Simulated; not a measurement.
# SrPb2N2: convergence and level of theory in optics, part 2 of 2

Settings are changed, step by step, from a base run on SrPb2N2.

DFT, PBE, plane-wave PAW, default files, scalar-relativistic, independent-particle optical response without local fields.

So far. Step 5 (Functional LDA): The static polarisability goes from 7.37 to 7.60 Å, the least direct gap goes from 1.37 to 1.34 eV, the onset goes from 1.62 to 1.59 eV and the strongest peak goes from 3.31 to 3.27 eV, at about the same cost. Step 7 (Open boundary along the normal): The static polarisability stays at 7.37 Å, the least direct gap stays at 1.37 eV, the onset stays at 1.62 eV and the strongest peak stays at 3.31 eV, at 2.2 times the base run's time.

### Step 8. Spin-orbit coupling

Spin-orbit coupling splits p, d and f bands, most on heavy atoms, and doubles the states to solve for.

This step: DFT, PBE, plane-wave PAW, default files, with spin-orbit coupling, independent-particle optical response without local fields.

File input.yaml:

```yaml
crystal:
  lattice:
    - [3.6018423509, 2.9e-09, 0.0]
    - [-1.800921178, 3.1192869749, 0.0]
    - [0.0, 0.0, 20.83]
  atoms:
    - { symbol: Pb, position: [0.0, 0.0, 0.3600634226] }
    - { symbol: Pb, position: [0.3333333333, 0.6666666667, 0.6399365774] }
    - { symbol: Sr, position: [0.6666666667, 0.3333333333, 0.5] }
    - { symbol: "N", position: [0.0, 0.0, 0.5781350055] }
    - { symbol: "N", position: [0.3333333333, 0.6666666667, 0.4218649945] }
kpoints:
  mp_grid: { grid: [9, 9, 1] }
scf:
  occupations: { method: fixed }
hamiltonian:
  xc: pbe
  pseudopotentials: { kind: paw_fr }
magnetization:
  noncollinear: true
  spin_orbit: true
output:
  optics:
    e_range: [0, 15]
    de: 0.05
    sigma: 0.15
    nscf_kmesh: { grid: [12, 12, 1] }
    bands: { spectra_wanted_up_to: 15 }
```

Command:

```sh
$ dft run input.yaml --threads 4 --pin off --max-ram 8192MiB --backend cpu --events-out ev --progress --plain --runs-dir out
```

Numbers of over 12 decimals in the logs are rounded to 6 here.

What it wrote:

```text
[...]
Crystal: 5 atoms, lattice volume = 234.029 Å³
Basis set: ecut = 420 eV, 4521 PW (Γ)
Bands: 58, of which v1, the nominal top of the filled ones, is band 48 counted from 1 (47 counted from 0)
[...]
k-points: 12 of 81
[...]
SCF 1 converged in 13 iterations: F = -28203.212531 eV  dr2 = 9.88e-12
[...]
SCF converged after 13 iterations
Magnetization: |M| = 0.0000 μB,  M = (+0.0000, +0.0000, +0.0000) μB
[...]
Free energy (F): -28203.212531 eV
[...]
Fermi energy:    1.539676 eV
[...]
(head of the table of spectra)
# eps_inf(xx yy zz) = 5.534008 5.534008 3.811246
# eps_inf_bands = all
# eps_inf_summed_bands(xx yy zz) = 5.469031 5.469031 3.745800
# eps_inf_completed(xx yy zz) = 5.534008 5.534008 3.811246
# k_sum = mesh_cells
# eps2_relative_error = 0.0008
# eps_inf_relative_error = 0.0038
# f_sum_n_eff(xx yy zz) = 32.012788 32.012788 31.995614 of n_electrons = 48.000000
# f_sum_n_eff_momentum_only(xx yy zz) = 27.035571 27.035571 27.020796
# n_bands = 167
# n_bands_set_by = photon_energy
# valid_up_to_ev = 21.219292
# evaluated_top_ev = 58.250000
# all_electron_strengths = true
# band_completion = completed
# lanczos_steps = 8
# wanted_up_to_ev = 15.000000
# change_inside_cells = 0.0007 (estimated)
```

It took 6.4 min on 4 threads of Arm Neoverse V2, shared host; peak memory 2.5 GiB; 24 min of CPU time.

Numbers from this step:

```
static polarisability along x                         : 7.516 Å
onset (0.5 % absorbance, or the direct gap if higher) : 1.557 eV
strongest absorbance peak                             : 3.154 eV
peak absorbance                                       : 25.85 %
least direct gap on the mesh                          : 1.297 eV
bands summed                                          : 167
spectra valid up to                                   : 21.22 eV
program's estimate of the k-sum error in Im epsilon   : 0.08 %
electrons in the f-sum                                : 32.01
```

The runs together. Absorbance of the free sheet against photon energy; read off at these points:

```tsv
photon energy (eV)	base run (%)	spin-orbit coupling (%)
1.000	0	5.6e-4
1.250	5.9e-5	0.0805
1.500	0.0584	0.320
1.750	1.69	1.86
2.000	3.21	3.49
2.250	4.59	5.79
2.500	8.06	9.21
2.750	9.95	11.3
3.000	18.2	21.6
3.150	24.2	25.8
3.250	25.6	24.4
3.300	25.7	23.0
3.500	24.0	19.3
3.750	18.6	19.9
4.000	19.0	20.8
4.250	21.3	19.9
4.500	22.6	19.1
4.600	23.1	18.3
4.750	20.7	18.0
5.000	16.5	18.1
5.250	16.6	16.3
5.500	13.8	16.7
5.750	13.7	13.6
6.000	15.1	13.9
6.250	17.8	15.2
6.350	19.0	15.7
6.500	17.6	13.7
6.750	13.2	12.5
7.000	11.1	11.7
7.250	9.50	10.7
7.500	8.19	8.49
7.750	6.31	7.30
8.000	6.50	6.02
8.250	7.10	6.84
8.500	5.22	6.54
8.750	5.26	7.45
9.000	7.10	9.98
9.250	10.4	9.37
9.500	11.2	9.98
9.750	9.09	7.71
10.000	5.90	5.61
10.250	4.97	5.63
10.500	5.55	5.39
10.750	7.17	6.00
10.800	7.26	6.14
11.000	6.68	6.34
11.250	5.79	6.18
11.500	5.77	5.78
11.750	5.06	5.24
12.000	5.53	5.58
12.250	5.15	5.35
12.500	4.78	5.26
12.750	5.35	5.57
13.000	6.80	6.11
13.250	5.91	5.75
13.500	5.32	5.12
13.750	4.39	4.51
14.000	4.34	4.77
14.250	4.57	4.51
14.500	3.89	4.34
14.750	4.10	4.31
15.000	4.28	4.40
```

The static polarisability goes from 7.37 to 7.52 Å, the least direct gap goes from 1.37 to 1.30 eV, the onset goes from 1.62 to 1.56 eV and the strongest peak goes from 3.31 to 3.15 eV, at 12 times the base run's time.

### Step 9. Cost and result

Missteps, static runs and runs along another axis are left out of this table.

Times are for 4 threads of Arm Neoverse V2, shared host. The series side by side:

```tsv
no.	run	static polarisability along x (Å)	least direct gap on the mesh (eV)	strongest absorbance peak (eV)	onset (0.5 % absorbance, or the direct gap if higher) (eV)	time	memory (GiB)
1	spectrum	7.373	1.371	3.313	1.618	32 s	1.1
2	coarser mesh, 6×6×1	7.374	1.371	3.314	1.618	16 s	0.92
3	functional LDA	7.598	1.341	3.267	1.593	32 s	1.1
4	open boundary along the normal	7.373	1.371	3.313	1.618	69 s	1.6
5	spin-orbit coupling	7.516	1.297	3.154	1.557	6.4 min	2.5
```

### Step 10. Summary of results

| Property | Result |
| --- | --- |
| static polarisability along x | 7.37 Å |
| onset (0.5 % absorbance, or the direct gap if higher) | 1.62 eV |
| strongest absorbance peak | 3.31 eV |
| peak absorbance | 25.7 % |

The static polarisability, missteps apart, moves most in “functional LDA” (+3 %) and “spin-orbit coupling” (+2 %). It changes by under 1 % in “coarser mesh, 6×6×1” and “open boundary along the normal”. In the base run the highest peak of the absorbance is 25.7 % of normally incident light, at 3.31 eV (E ∥ x, up to 15 eV). Across the runs of step 9 the static polarisability along x runs from 7.37 Å (open boundary along the normal) to 7.60 Å (functional LDA), while the wall time spans a factor of 24. Excitons and phonon-assisted transitions are missing, and so are local fields; PBE gaps are as a rule too small, which pulls the onset down and the polarisability up, while the missing spin-orbit coupling works the other way with such heavy atoms. In the base run ε includes the program's bounded estimate of what the bands above those summed add. Spin-orbit coupling is left out of the base run although heavy atoms are present. In the base run the cell is 20.8 Å high, and the in-plane polarisability is (ε − 1) times that height over 4π; a run in another cell uses its own height.

[Logs are printed without paths, hosts, clocks, repeated set-up lines and the standing remarks that a program may print on its own settings, such as how far it seeks lower states.]

[Hosts, paths, dates, database ids (printed as entryN), source tags and the programs' standing remarks are cut or masked in the printed files.]
